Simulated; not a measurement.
# NaCaVO4 (Cmcm): the host for defect calculations, part 3 of 3

Before any defect goes in: NaCaVO4 (Cmcm) at rest, and how it screens a charge.

Plane-wave PAW DFT, PBEsol; relaxation of the host's cell and atoms; PAW set soft_1 (the session's first sound run).

So far. Step 3 (Dielectric tensors of the host): The principal values of the electronic dielectric tensor are 3.29, 3.40 and 3.41. The principal values of the static dielectric tensor are 7.34, 8.76 and 23.61.

## (7) Defect free supercell relaxed from displaced atoms

This step: plane-wave PAW DFT, PBEsol; relaxation of the defect-free supercell from random displacements, a test of the host's stability; PAW set soft_1.

The input, pristine.rattled/input.yaml:

```yaml
crystal:
  lattice:
    - [5.8495468628, 0.0, 0.0]
    - [0.0, 9.2529521962, 0.0]
    - [0.0, 0.0, 7.1063423144]
  atoms:
    - { symbol: Na, position: [0.0, 0.820406183, 0.75] }
    - { symbol: Na, position: [0.5, 0.320406183, 0.75] }
    - { symbol: Na, position: [0.0, 0.179593817, 0.25] }
    - { symbol: Na, position: [0.5, 0.679593817, 0.25] }
    - { symbol: Ca, position: [0.0, 0.5, 0.5] }
    - { symbol: Ca, position: [0.5, 0.0, 0.5] }
    - { symbol: Ca, position: [0.0, 0.5, 0.0] }
    - { symbol: Ca, position: [0.5, 0.0, 0.0] }
    - { symbol: V, position: [0.0, 0.1479433707, 0.75] }
    - { symbol: V, position: [0.5, 0.6479433707, 0.75] }
    - { symbol: V, position: [0.0, 0.8520566293, 0.25] }
    - { symbol: V, position: [0.5, 0.3520566293, 0.25] }
    - { symbol: O, position: [0.0, 0.7456174361, 0.0575698928] }
    - { symbol: O, position: [0.5, 0.2456174361, 0.0575698928] }
    - { symbol: O, position: [0.0, 0.2543825639, 0.5575698928] }
    - { symbol: O, position: [0.5, 0.7543825639, 0.5575698928] }
    - { symbol: O, position: [0.0, 0.2543825639, 0.9424301072] }
    - { symbol: O, position: [0.5, 0.7543825639, 0.9424301072] }
    - { symbol: O, position: [0.0, 0.7456174361, 0.4424301072] }
    - { symbol: O, position: [0.5, 0.2456174361, 0.4424301072] }
    - { symbol: O, position: [0.2411021417, 0.0374748327, 0.75] }
    - { symbol: O, position: [0.7411021417, 0.5374748327, 0.75] }
    - { symbol: O, position: [0.2588978583, 0.4625251673, 0.25] }
    - { symbol: O, position: [0.7588978583, 0.9625251673, 0.25] }
    - { symbol: O, position: [0.2588978583, 0.5374748327, 0.75] }
    - { symbol: O, position: [0.7588978583, 0.0374748327, 0.75] }
    - { symbol: O, position: [0.2411021417, 0.9625251673, 0.25] }
    - { symbol: O, position: [0.7411021417, 0.4625251673, 0.25] }
basis:
  ecutwfc: 420
  xc_grid: 2
hamiltonian:
  xc: pbesol
  pseudopotentials: { kind: paw, paw: { folder: soft_1 }, xc_functional: pbe }
kpoints:
  mp_grid: { grid: [1, 1, 1], shift: [0.25, 0.25, 0.25] }
scf:
  occupations: { method: fermi_dirac, width: 0.01 }
  max_iter: 80
output:
  forces: true
relax:
  f_tol: 0.01
  max_steps: 120
  random_displacement: { amplitude: 0.08, seed: 4984 }
checkpoint:
  write: "../pristine.rattled.run"
  compress: false
  write_wavefunctions: false
  write_every: 100000
```

The run is started by

```sh
$ dft run input.yaml --threads 4 --pin off --max-ram 15073MiB --backend cpu --events-out ev --progress --plain --runs-dir out
```

Numbers of over 12 decimals in the logs are rounded to 6 here.

The program printed:

```text
[...]
Crystal: 28 atoms, lattice volume = 384.635 Å³
Basis set: ecut = 420 eV, 7527 PW (Γ), exchange–correlation on 80×128×96 points (8 copies of the dense FFT grid, shifted against one another)
Bands: 140, of which v1, the nominal top of the filled ones, is band 112 counted from 1 (111 counted from 0)
Symmetry: 1 space group operations
k-points: 1
[...]
SCF iter   1: F=—  HF=-33631.950341 eV  |F-HF|=—  |Δ(HF+E_count)|=         —  Δρ=7.31e-2  dr2=2.02e1  ethr=3.10e-3  ⟨swp⟩=7.0  Hψ=573  notcnv=0  defer=4
[...]
SCF iter   8: F=-33625.313979 eV  HF=-33625.313979 eV  |F-HF|=2.57e-7  |Δ(HF+E_count)|=   2.52e-6  Δρ=2.55e-5  dr2=2.44e-6  ethr=1.12e-9  ⟨swp⟩=4.0  Hψ=476  notcnv=0
SCF 1 converged in 8 iterations: F = -33625.313979 eV  dr2 = 2.44e-6
[...]
relax step   1: F+E_penalty+E_count = -33625.31397913 eV  Δ(F+E_penalty+E_count) = +0.000e0 eV  max|allowed force component| = 7.778e0 eV/Å  Δτ_max = 0.0000 Å  (8 SCF iters, dr2 threshold 2.50e-6 eV, accepted)
[...]
relax step   2: F+E_penalty+E_count = -33626.45501036 eV  Δ(F+E_penalty+E_count) = -1.141e0 eV  max|allowed force component| = 2.895e0 eV/Å  Δτ_max = 0.1194 Å  (8 SCF iters, dr2 threshold 1.00e-4 eV, accepted)
relax step   3: F+E_penalty+E_count = -33626.79577842 eV  Δ(F+E_penalty+E_count) = -3.408e-1 eV  max|allowed force component| = 1.416e-1 eV/Å  Δτ_max = 0.1248 Å  (8 SCF iters, dr2 threshold 1.00e-4 eV, accepted)
relax step   4: F+E_penalty+E_count = -33626.80615746 eV  Δ(F+E_penalty+E_count) = -1.038e-2 eV  max|allowed force component| = 2.334e-2 eV/Å  Δτ_max = 0.0899 Å  (8 SCF iters, dr2 threshold 1.25e-6 eV, accepted)
relax step   5: F+E_penalty+E_count = -33626.80635016 eV  Δ(F+E_penalty+E_count) = -1.927e-4 eV  max|allowed force component| = 1.280e-2 eV/Å  Δτ_max = 0.0139 Å  (8 SCF iters, accepted)
relax step   6: F+E_penalty+E_count = -33626.80637294 eV  Δ(F+E_penalty+E_count) = -2.279e-5 eV  max|allowed force component| = 1.375e-2 eV/Å  Δτ_max = 0.0048 Å  (7 SCF iters, accepted)
SCF iter   1: F=—  HF=-33626.806471 eV  |F-HF|=—  |Δ(HF+E_count)|=         —  Δρ=2.02e-4  dr2=1.02e-4  ethr=3.38e-7  ⟨swp⟩=2.0  Hψ=241  notcnv=0  defer=20
[...]
SCF iter   6: F=-33626.806393 eV  HF=-33626.806393 eV  |F-HF|=1.81e-8  |Δ(HF+E_count)|=   5.27e-9  Δρ=3.82e-6  dr2=5.25e-8  ethr=4.46e-11  ⟨swp⟩=3.0  Hψ=415  notcnv=0
SCF 7 converged in 6 iterations: F = -33626.806393 eV  dr2 = 5.25e-8
relax step   7: F+E_penalty+E_count = -33626.80639329 eV  Δ(F+E_penalty+E_count) = -2.035e-5 eV  max|allowed force component| = 8.626e-3 eV/Å  Δτ_max = 0.0024 Å  (6 SCF iters, accepted)
SCF converged after 6 iterations
Free energy (F): -33626.806393 eV
[...]
Internal energy: -33626.806393 eV  (E = F + TS)
E sigma→0 (E₀):  -33626.806393 eV
Fermi energy:    6.413034 eV
[...]
--- Forces (eV/Å), atoms counted from 1 ---
  atom   1  Na    -0.00002619    -0.00011646    -0.00007243
  atom   2  Na    -0.00027471     0.00021347    -0.00019738
  atom   3  Na    -0.00002368    -0.00027591     0.00013501
  atom   4  Na     0.00032276     0.00010015    -0.00001721
  atom   5  Ca     0.00025010     0.00028022     0.00048127
  atom   6  Ca    -0.00042137    -0.00019231    -0.00012007
  atom   7  Ca     0.00033741    -0.00011445    -0.00026822
  atom   8  Ca    -0.00048185     0.00013443    -0.00010097
  atom   9  V      0.00862586    -0.00038187     0.00096909
  atom  10  V      0.00524347    -0.00020272    -0.00050320
  atom  11  V     -0.00735825    -0.00000702     0.00049995
  atom  12  V     -0.00492450     0.00037724    -0.00120733
  atom  13  O      0.00118679    -0.00059799    -0.00019091
  atom  14  O      0.00094436    -0.00009847     0.00028550
  atom  15  O     -0.00204203    -0.00007774    -0.00063457
  atom  16  O     -0.00180860    -0.00011484     0.00026669
  atom  17  O     -0.00128369     0.00014611    -0.00006147
  atom  18  O     -0.00112812     0.00053248     0.00030686
  atom  19  O      0.00195346     0.00006345    -0.00025204
  atom  20  O      0.00169664     0.00004705     0.00053958
  atom  21  O     -0.00300779     0.00020539     0.00000272
  atom  22  O     -0.00135911     0.00016099    -0.00030043
  atom  23  O      0.00164864    -0.00007110     0.00007843
  atom  24  O      0.00191322     0.00006164     0.00026112
  atom  25  O     -0.00138626    -0.00040110    -0.00019525
  atom  26  O     -0.00267521     0.00016074     0.00011304
  atom  27  O      0.00280453     0.00044171     0.00020771
  atom  28  O      0.00128057    -0.00028176    -0.00003057
  max |Σ_I F_I| component: 8.66e-6 eV/Å
--- Relaxed structure (7 steps of the walk, 7 accepted, 0 SCFs on fresh bases) ---
  F+E_penalty+E_count = -33626.80639329 eV   max|allowed force component| = 8.626e-3 eV/Å
  atoms:
    - { symbol: Na, position: [0.000359, 0.820838, 0.748960] }
    - { symbol: Na, position: [0.500003, 0.320823, 0.749030] }
    - { symbol: Na, position: [-0.000373, 0.179996, 0.249431] }
    - { symbol: Na, position: [0.499240, 0.679979, 0.249495] }
    - { symbol: Ca, position: [-0.000316, 0.500403, 0.499232] }
    - { symbol: Ca, position: [0.499943, 0.000413, 0.499220] }
    - { symbol: Ca, position: [-0.000322, 0.500421, -0.000760] }
    - { symbol: Ca, position: [0.499947, 0.000396, -0.000780] }
    - { symbol: V, position: [-9.467203082777687e-5, 0.148360, 0.749315] }
    - { symbol: V, position: [0.499814, 0.648356, 0.749355] }
    - { symbol: V, position: [-0.000169, 0.852462, 0.249098] }
    - { symbol: V, position: [0.499702, 0.352456, 0.249143] }
    - { symbol: O, position: [-0.000129, 0.746180, 0.056526] }
    - { symbol: O, position: [0.499819, 0.246150, 0.056589] }
    - { symbol: O, position: [-0.000506, 0.254906, 0.556973] }
    - { symbol: O, position: [0.499509, 0.754918, 0.557020] }
    - { symbol: O, position: [-0.000215, 0.254667, 0.941868] }
    - { symbol: O, position: [0.499812, 0.754640, 0.941925] }
    - { symbol: O, position: [0.000164, 0.745899, 0.441432] }
    - { symbol: O, position: [0.500110, 0.245912, 0.441486] }
    - { symbol: O, position: [0.241077, 0.037970, 0.749162] }
    - { symbol: O, position: [0.740811, 0.537830, 0.749184] }
    - { symbol: O, position: [0.258569, 0.462869, 0.249293] }
    - { symbol: O, position: [0.758794, 0.962957, 0.249270] }
    - { symbol: O, position: [0.258651, 0.537904, 0.749307] }
    - { symbol: O, position: [0.758915, 0.037767, 0.749279] }
    - { symbol: O, position: [0.240946, 0.962947, 0.249149] }
    - { symbol: O, position: [0.740731, 0.463026, 0.249175] }
```

Elapsed: 15 s, on 4 threads of Arm Neoverse V1, shared host; peak memory 0.63 GiB.

Step by step:

| step | energy less that of the first step (eV) | largest force component (eV/Å) |
| --- | --- | --- |
| 1 | 0.0000 | 7.7776 |
| 2 | -1.1410 | 2.8949 |
| 3 | -1.4818 | 0.1416 |
| 4 | -1.4922 | 0.0233 |
| 5 | -1.4924 | 0.0128 |
| 6 | -1.4924 | 0.0138 |
| 7 | -1.4924 | 0.0086 |

The relaxation ends 53 meV an atom lower than the displaced start, with a largest force component of 0.0086 eV/Å.

## (8) Results

```json
{
 "primitive cell vectors, lengths": "5.473, 5.473, 7.106 Å",
 "electronic dielectric constant": "principal values (3.29, 3.40, 3.41)",
 "static dielectric constant": "principal values (7.34, 8.76, 23.61)",
 "gap on the k-mesh of the response run (PBEsol)": "3.67 eV",
 "supercell relaxed in its symmetry less the displaced and relaxed one": "0.000 eV",
 "energy an atom at one point at (¼, ¼, ¼) less that on the dense mesh": "0.000 eV"
}
```

**Reading.** Step 7: The energy fell by 1.492 eV from the randomly displaced start; the atoms end within 0.005 Å of the sites as typed, once the mean shift is taken out. The displaced cell ends within 0.01 eV of the symmetric one relaxed in its symmetry, so no lower structure shows in this supercell. The k-mesh can miss the band edges, so this gap is an upper bound at this level. All at zero temperature.

[Logs are printed without paths, hosts, clocks, repeated set-up lines and the standing remarks that a program may print on its own settings, such as how far it seeks lower states.]

[Hosts, paths, dates, database ids (printed as entryN), source tags and the programs' standing remarks are cut or masked in the printed files.]

[Runs of the host that timed out are not shown.]

[For some hosts the program warned that the k-mesh of the response run may be too coarse for force constants and the static dielectric constant; such warnings are not always shown.]
